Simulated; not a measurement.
**GaP (P6_3mc): the r2SCAN gap against the wavefunction cutoff**

Aim: see how gap, energy and time of GaP (P6_3mc) follow the wavefunction cutoff.

Main program and level: unnamed code; DFT, r2SCAN, plane waves, PAW; PAW set soft_1.

### Step 1. The structure

It takes space group P6_3mc (No. 186, hexagonal). Conventional cell: a = 3.842 Å, b = 3.842 Å, c = 6.333 Å, α = 90.00°, β = 90.00°, γ = 120.00°. Nearest to Ga lie 4 P at 2.36 to 2.37 Å. Nearest to P lie 4 Ga at 2.36 to 2.37 Å. Farther neighbours are not listed.

The cell and positions are those that the Materials Project relaxed with its own functionals (PBE, PBE+U or r2SCAN), kept fixed. This is not the form that GaP usually takes at ambient conditions.

### Step 2. Wavefunction cutoff: 220 eV

The input, input.yaml:

```yaml
crystal:
  lattice:
    - [3.8417188846, 0.0, 0.0]
    - [-1.9208594423, 3.3270261483, 0.0]
    - [0.0, 0.0, 6.33293273]
  atoms:
    - { symbol: Ga, position: [0.66666667, 0.33333333, 0.50005449] }
    - { symbol: Ga, position: [0.33333333, 0.66666667, 5.449e-05] }
    - { symbol: P, position: [0.66666667, 0.33333333, 0.87394551] }
    - { symbol: P, position: [0.33333333, 0.66666667, 0.37394551] }
kpoints:
  mp_grid: { grid: [12, 12, 4] }
  band_path:
    path:
      - [0.0, 0.0, 0.0]
      - [0.5, 0.0, 0.0]
      - [0.33333333, 0.33333333, 0.0]
      - [0.0, 0.0, 0.5]
      - [0.5, 0.0, 0.5]
      - [0.33333333, 0.33333333, 0.5]
    npoints: 1
hamiltonian:
  xc: r2scan
  pseudopotentials: { kind: paw, paw: { folder: soft_1 } }
scf:
  occupations: { method: fermi_dirac, width: 0.02 }
  n_extra_bands: 5
  max_iter: 80
output:
  eigenvalues: true
  write_density: true
  write_potential: true
  elf: true
  volumetric_format: npy
basis:
  ecutwfc: 220.0
```

Started as:

```
$ dft run input.yaml --threads 3 --pin off --max-ram 92160MiB --backend cuda --events-out ev --progress --plain --runs-dir out --devices 1 --max-vram 13GiB
```

Numbers of over 12 decimals in the logs are rounded to 6 here.

The log of the run:

```text
Warning: basis.ecutwfc = 220 eV is below the records' recommended 500 eV, and the density's cutoff is lower with it unless basis.ecutrho_ratio is high enough to keep the records' density cutoff: compare with a run at a higher cutoff
scf.n_extra_bands = 5 over 18 filled bands (N_el = 36.0): the run solves 23 bands
GPUs: using 1 of 1 available (devices: 1).
Engine: dft, x86_64-unknown-linux-gnu
Pseudopotentials: kind: paw
Pseudopotential: Ga, paw, valence charge 13, recommended cutoff 500 eV (meta_gga), soft_1/Ga.paw
Pseudopotential: P, paw, valence charge 5, recommended cutoff 500 eV (meta_gga), soft_1/P.paw
Functional definition: r2SCAN
  parameter k0 = 0.174
  parameter k1 = 0.065
  parameter a1 = 4.9479
  exchange = r2scan_x(k0 = k0, k1 = k1, a1 = a1)
  correlation = r2scan_c
device memory: the entry about to start is reckoned to put 1.6 GiB on a device that reports 62.6 GiB free (of which the cap on the GPU budget leaves the run 13.0 GiB)
GPU FFT provider: cuFFT
GPU libraries: cuBLAS 13.8.2, cuFFT 12.4.0, cuSOLVER 12.3.4
Crystal: 4 atoms, lattice volume = 80.944 Å³
Basis set: ecut = 220 eV, 591 PW (Γ), exchange–correlation on 80×80×128 points (64 copies of the dense FFT grid, shifted against one another)
Bands: 23, of which v1, the nominal top of the filled ones, is band 18 counted from 1 (17 counted from 0)
Symmetry: 12 space group operations
Space group: P63mc (ITA 186), of the structure as read, at distance tolerance 4.3e-5 Å
k-points: 57 of 576 (time reversal used)
Non-local potential: Ga, projectors of the file, l = 0: 2, l = 1: 2, l = 2: 3, l = 3: 1
Non-local potential: P, projectors of the file, l = 0: 2, l = 1: 2, l = 2: 1
PAW form: soft (Blöchl's): semilocal exchange-correlation on the pseudo side does not see the compensation charge
PAW frozen core: Ga, regenerated for the run's functional (the file was generated under x = pbe(κ = 0.804, μ = 0.219515), c = pbe(β = 0.066725))
PAW frozen core: P, regenerated for the run's functional (the file was generated under x = pbe(κ = 0.804, μ = 0.219515), c = pbe(β = 0.066725))
PAW one-centre angular grid: Ga, 590 points (default); XC on 160 Gauss nodes
PAW one-centre angular grid: P, 302 points (default); XC on 160 Gauss nodes
Initial density: superposition of atomic densities (chi_scale 0.1, normalization cell, long waves kept (reshape's long-wave potential 0.00 eV rms))
Initial wavefunctions: pseudopotential atomic-orbital guess
GPU buffer pool allocated for 12800 grid points (all kernels)
GPU transforms: local potential: pruned to the plane-wave sphere, on 18×20×32; band sums: pruned to the plane-wave sphere, on 20×20×32
Functional: x = r2scan, c = r2scan; τ floored in thin density (d = 2e-4 eV/Å³)
SCF iter   1: F=—  HF=-9094.866264 eV  |F-HF|=—  |Δ(HF+E_count)|=         —  Δρ=4.29e-2  dr2=1.20e0  dr2_τ=4.84e-2  ethr=3.10e-3  ⟨swp⟩=6.9  Hψ=6549  notcnv=0
preconditioner: auto → Resta (q_TF=auto, 2.384 Å⁻¹)  ε∞=3.8  [insulator: Δε(μ)=1.858 eV  Ē_g=14.857 eV  σ=0.020 eV  W_gap=1.00  n_scr=22 (ndim 8)  ℏωp=24.8 eV  f_vac=0.004  D(μ)=0.00/eV (n_scr^D=0)  ε∞_Penn≈3.8]
SCF iter   2: F=—  HF=-9094.129721 eV  |F-HF|=—  |Δ(HF+E_count)|=   7.37e-1  Δρ=4.08e-2  dr2=7.12e-1  dr2_τ=3.29e-3  ethr=3.10e-3  ⟨swp⟩=2.0  Hψ=3021  notcnv=0  defer=57
SCF iter   3: F=—  HF=-9094.181696 eV  |F-HF|=—  |Δ(HF+E_count)|=   5.20e-2  Δρ=1.14e-2  dr2=8.55e-2  dr2_τ=6.99e-4  ethr=1.98e-3  ⟨swp⟩=2.0  Hψ=1482  notcnv=0  defer=57
SCF iter   4: F=—  HF=-9094.158822 eV  |F-HF|=—  |Δ(HF+E_count)|=   2.29e-2  Δρ=2.11e-3  dr2=4.30e-3  dr2_τ=2.99e-5  ethr=2.37e-4  ⟨swp⟩=2.9  Hψ=1911  notcnv=0  defer=57
SCF iter   5: F=—  HF=-9094.161472 eV  |F-HF|=—  |Δ(HF+E_count)|=   2.65e-3  Δρ=3.45e-4  dr2=1.35e-4  dr2_τ=4.59e-6  ethr=1.19e-5  ⟨swp⟩=3.0  Hψ=2488  notcnv=0  defer=57
SCF iter   6: F=—  HF=-9094.161429 eV  |F-HF|=—  |Δ(HF+E_count)|=   4.30e-5  Δρ=1.21e-4  dr2=8.93e-6  dr2_τ=3.89e-7  ethr=3.74e-7  ⟨swp⟩=2.0  Hψ=1705  notcnv=0  defer=57
SCF iter   7: F=—  HF=-9094.161565 eV  |F-HF|=—  |Δ(HF+E_count)|=   1.36e-4  Δρ=2.56e-5  dr2=4.67e-7  dr2_τ=4.64e-9  ethr=2.48e-8  ⟨swp⟩=2.0  Hψ=1759  notcnv=0  defer=57
SCF iter   8: F=-9094.161565 eV  HF=-9094.161565 eV  |F-HF|=4.32e-9  |Δ(HF+E_count)|=   3.33e-7  Δρ=3.19e-6  dr2=9.15e-9  dr2_τ=1.39e-10  ethr=2.78e-10  ⟨swp⟩=8.3  Hψ=4535  notcnv=0
SCF 1 converged in 8 iterations: F = -9094.161565 eV  dr2 = 9.15e-9
[...]
device memory: the entry about to start is reckoned to put 0.9 GiB on a device that reports 62.2 GiB free (of which the cap on the GPU budget leaves the run 13.0 GiB)
NSCF: frozen V_eff on 6 k-points
SCF converged after 8 iterations
Free energy (F): -9094.161565 eV
Harris-Foulkes:  -9094.161565 eV  (|F-HF|=4.32e-9)
Internal energy: -9094.161565 eV  (E = F + TS)
E sigma→0 (E₀):  -9094.161565 eV
Fermi energy:    7.803269 eV
--- Per-component energies (eV) ---
  E_band       = -172.298197
  E_kinetic    = 363.940165
  E_local      = -3377.604360  (includes V_loc(G=0)·N_el)
  E_nonlocal   = -65.045649
  E_hartree    = 2061.344938
  E_xc         = -249.986785
  E_vxc        = -243.791925  (∫ρ·V_xc dr)
  E_paw        = -5202.256587  (= ΣΔE_a)
  E_vpaw       = -983.808294  (= ΣTr[D̂ρ^β])
  E_aug_tail   = -0.129114  (compensation charges beyond the density's cutoff)
  E_vtau       = 11.450303  (kinetic-family band-sum trace: ∫τ·v_τ [+ j·A + Jᵃ·Aᵃ] dr)
  E_ewald      = -2622.936358
  E_core_change = -1.487815  (= ΣΔE_core)
  E_smearing   = -0.000000  (= −TS)
  E_closure    = 0.000000  (closes the sum)
  Σ components = -9094.161565   (vs F -9094.161565, Δ=0.00e0)
--- Band table (eV; the first three rows and the last of 57) ---
  k-point 0: bands = [... 14 lower, 5.6282, 6.7107, 6.9016, 6.9016, 8.7216, 9.4326, 10.9195, 10.9195, ... 1 higher]
  k-point 1: bands = [... 14 lower, 5.7766, 5.7766, 6.6612, 6.6612, 8.9169, 10.1745, 11.1293, 11.1293, ... 1 higher]
  k-point 2: bands = [... 14 lower, 6.1822, 6.1822, 6.1822, 6.1822, 9.5188, 9.5188, 11.7044, 11.7044, ... 1 higher]
  k-point 56: bands = [... 14 lower, 2.8509, 2.8509, 5.1160, 5.1160, 9.7721, 9.7721, 12.0728, 12.0728, ... 1 higher]
```

The job ended after 11 s (1 × NVIDIA H100 80GB HBM3 (shared by 6 runs) with 3 threads of AMD EPYC 7R13 (Zen 3), shared host; peak memory 0.94 GiB).

The column dr2 measures how far the density is from self-consistency, as an energy; F and HF (Harris–Foulkes) agree once it is small.

This step gave:

| Item | Value |
| --- | --- |
| gap | 1.818 eV |
| valence top at | Γ |
| conduction bottom at | M |
| least direct gap | 1.820 eV |

The gap is indirect, with the least direct gap 0.002 eV higher.

### Step 3. Wavefunction cutoff: 350 eV

Edit input.yaml of step 2 so:

```diff
@@ -25,3 +25,3 @@
 scf:
-  occupations: { method: fermi_dirac, width: 0.02 }
+  occupations: { method: fixed }
   n_extra_bands: 5
@@ -30,7 +30,3 @@
   eigenvalues: true
-  write_density: true
-  write_potential: true
-  elf: true
-  volumetric_format: npy
 basis:
-  ecutwfc: 220.0
+  ecutwfc: 350.0
```

The log of the run:

```text
[...]
GPUs: using 1 of 1 available (devices: 1).
[...]
GPU FFT provider: cuFFT
GPU libraries: cuBLAS 13.8.2, cuFFT 12.4.0, cuSOLVER 12.3.4
Crystal: 4 atoms, lattice volume = 80.944 Å³
Basis set: ecut = 350 eV, 1189 PW (Γ), exchange–correlation on 96×96×160 points (64 copies of the dense FFT grid, shifted against one another)
[...]
--- Band table (eV; the first three rows and the last of 57) ---
  k-point 0: bands = [... 14 lower, 5.6901, 6.8012, 6.9923, 6.9923, 8.7305, 9.3724, 10.9145, 10.9145, ... 1 higher]
  k-point 1: bands = [... 14 lower, 5.8442, 5.8442, 6.7512, 6.7512, 8.9382, 10.1683, 11.1358, 11.1358, ... 1 higher]
  k-point 2: bands = [... 14 lower, 6.2567, 6.2567, 6.2567, 6.2567, 9.5291, 9.5291, 11.7168, 11.7168, ... 1 higher]
  k-point 56: bands = [... 14 lower, 2.8838, 2.8838, 5.1613, 5.1613, 9.8116, 9.8116, 12.1239, 12.1239, ... 1 higher]
[key lines of the parts left out:]
SCF converged after 8 iterations
Free energy (F): -9100.923561 eV
Fermi energy:    6.992345 eV
```

It took 7.8 s on 1 × NVIDIA H100 80GB HBM3 (shared by 6 runs) with 3 threads; peak memory 0.91 GiB.

Numbers from this step:

```
gap                  : 1.738 eV
valence top at       : Γ
conduction bottom at : Γ
least direct gap     : 1.738 eV
```

The gap is 1.738 eV, −0.080 eV from the run before at this level.

### Step 4. Wavefunction cutoff: 500 eV (the default)

input.yaml, the sections that differ from step 3:

```yaml
kpoints:
  mp_grid: { grid: [12, 12, 4] }
  band_path:
    path:
      - [[0.0, 0.0, 0.0], [0.5, 0.0, 0.0], [0.33333333, 0.33333333, 0.0], [0.0, 0.0, 0.0], [0.0, 0.0, 0.5], [0.5, 0.0, 0.5], [0.33333333, 0.33333333, 0.5], [0.0, 0.0, 0.5]]
      - [[0.5, 0.0, 0.5], [0.5, 0.0, 0.0]]
      - [[0.33333333, 0.33333333, 0.5], [0.33333333, 0.33333333, 0.0]]
    npoints: 10
scf:
  occupations: { method: fermi_dirac, width: 0.02 }
  n_extra_bands: 5
output:
  eigenvalues: true
  write_density: true
  write_potential: true
  elf: true
  volumetric_format: npy
# crystal, hamiltonian: as in step 3
# basis: removed
```

The log of the run:

```text
[...]
GPUs: using 1 of 1 available (devices: 1).
[...]
GPU FFT provider: cuFFT
GPU libraries: cuBLAS 13.8.2, cuFFT 12.4.0, cuSOLVER 12.3.4
Crystal: 4 atoms, lattice volume = 80.944 Å³
Basis set: ecut = 500 eV, 2033 PW (Γ), exchange–correlation on 120×120×192 points (64 copies of the dense FFT grid, shifted against one another)
[...]
--- Band table (eV; the first three rows and the last of 57) ---
  k-point 0: bands = [... 14 lower, 5.6886, 6.7993, 6.9906, 6.9906, 8.7295, 9.3706, 10.9123, 10.9123, ... 1 higher]
  k-point 1: bands = [... 14 lower, 5.8426, 5.8426, 6.7495, 6.7495, 8.9368, 10.1671, 11.1337, 11.1337, ... 1 higher]
  k-point 2: bands = [... 14 lower, 6.2551, 6.2551, 6.2551, 6.2551, 9.5277, 9.5277, 11.7148, 11.7148, ... 1 higher]
  k-point 56: bands = [... 14 lower, 2.8822, 2.8822, 5.1598, 5.1598, 9.8099, 9.8099, 12.1217, 12.1217, ... 1 higher]
[key lines of the parts left out:]
SCF converged after 8 iterations
Free energy (F): -9100.944265 eV
Fermi energy:    7.863897 eV
```

The job ended after 12 s (1 × NVIDIA H100 80GB HBM3 (shared by 6 runs) with 3 threads; peak memory 1 GiB).

Numbers from this step:

```
gap                  : 1.739 eV
valence top at       : Γ
conduction bottom at : Γ
least direct gap     : 1.739 eV
```

The gap is 1.739 eV, +0.001 eV from the run before at this level.

### Step 5. Wavefunction cutoff: 750 eV

input.yaml, the sections that differ from step 4:

```yaml
kpoints:
  mp_grid: { grid: [12, 12, 4] }
  band_path:
    path:
      - [0.0, 0.0, 0.0]
      - [0.5, 0.0, 0.0]
      - [0.33333333, 0.33333333, 0.0]
      - [0.0, 0.0, 0.5]
      - [0.5, 0.0, 0.5]
      - [0.33333333, 0.33333333, 0.5]
    npoints: 1
scf:
  occupations: { method: fixed }
  n_extra_bands: 5
  max_iter: 80
output:
  eigenvalues: true
basis:
  ecutwfc: 750.0
# crystal, hamiltonian: as in step 4
```

The log of the run:

```text
[...]
GPUs: using 1 of 1 available (devices: 1).
[...]
GPU FFT provider: cuFFT
GPU libraries: cuBLAS 13.8.2, cuFFT 12.4.0, cuSOLVER 12.3.4
Crystal: 4 atoms, lattice volume = 80.944 Å³
Basis set: ecut = 750 eV, 3803 PW (Γ), exchange–correlation on 144×144×240 points (64 copies of the dense FFT grid, shifted against one another)
[...]
--- Band table (eV; the first three rows and the last of 57) ---
  k-point 0: bands = [... 14 lower, 5.6882, 6.7988, 6.9902, 6.9902, 8.7292, 9.3702, 10.9120, 10.9120, ... 1 higher]
  k-point 1: bands = [... 14 lower, 5.8422, 5.8422, 6.7490, 6.7490, 8.9365, 10.1668, 11.1334, 11.1334, ... 1 higher]
  k-point 2: bands = [... 14 lower, 6.2547, 6.2547, 6.2547, 6.2547, 9.5274, 9.5274, 11.7145, 11.7145, ... 1 higher]
  k-point 56: bands = [... 14 lower, 2.8819, 2.8819, 5.1594, 5.1594, 9.8096, 9.8096, 12.1212, 12.1212, ... 1 higher]
[key lines of the parts left out:]
SCF converged after 8 iterations
Free energy (F): -9100.947908 eV
Fermi energy:    6.990150 eV
```

The job ended after 14 s (1 × NVIDIA H100 80GB HBM3 (shared by 6 runs) with 3 threads; peak memory 1.1 GiB).

Numbers from this step:

* gap: 1.739 eV
* valence top at: Γ
* conduction bottom at: Γ
* least direct gap: 1.739 eV

The gap is 1.739 eV, as in the run before at this level.

### Step 6. The series

Differences are against the last row; a negative gap means that bands overlap, and a run with a band path holds that path's time. Times are wall times on 1 × NVIDIA H100 80GB HBM3 (shared by 6 runs) with 3 threads of AMD EPYC 7R13 (Zen 3), shared host, good to a factor of about two.

```tsv
wavefunction cutoff	gap (eV)	direct gap (eV)	gap error (eV)	energy error (meV/atom)	irreducible k	time
220 eV	1.818	1.820	+0.079	+1696.6	57	11 s
350 eV	1.738	1.738	−0.001	+6.1	57	7.8 s
500 eV	1.739	1.739	−0.0001	+0.9	57	12 s
750 eV	1.739	1.739	+0.000	+0.0	57	14 s
```

### Step 7. What came out

```yaml
220_ev: 1.818 eV
350_ev: 1.738 eV
500_ev: 1.739 eV
750_ev: 1.739 eV
```

In words: The gap holds to 0.02 eV from 350 eV on. At 220 eV the gap is off by +0.079 eV and the energy by +1697 meV/atom.

[Paths, hosts, dates, memory and timing lines, banners, echoed tables and standing remarks are left out of the program output.]

[Logs are printed without paths, hosts, clocks, repeated set-up lines and the standing remarks that a program may print on its own settings, such as how far it seeks lower states.]

[Runs of the session that timed out or met a known fault of the program may be left out.]

[Cells called generated may have been cut or substituted from an entry of the Crystallography Open Database or the Materials Project.]

[Hosts, paths, dates, database ids (printed as entryN), source tags and the programs' standing remarks are cut or masked in the printed files.]
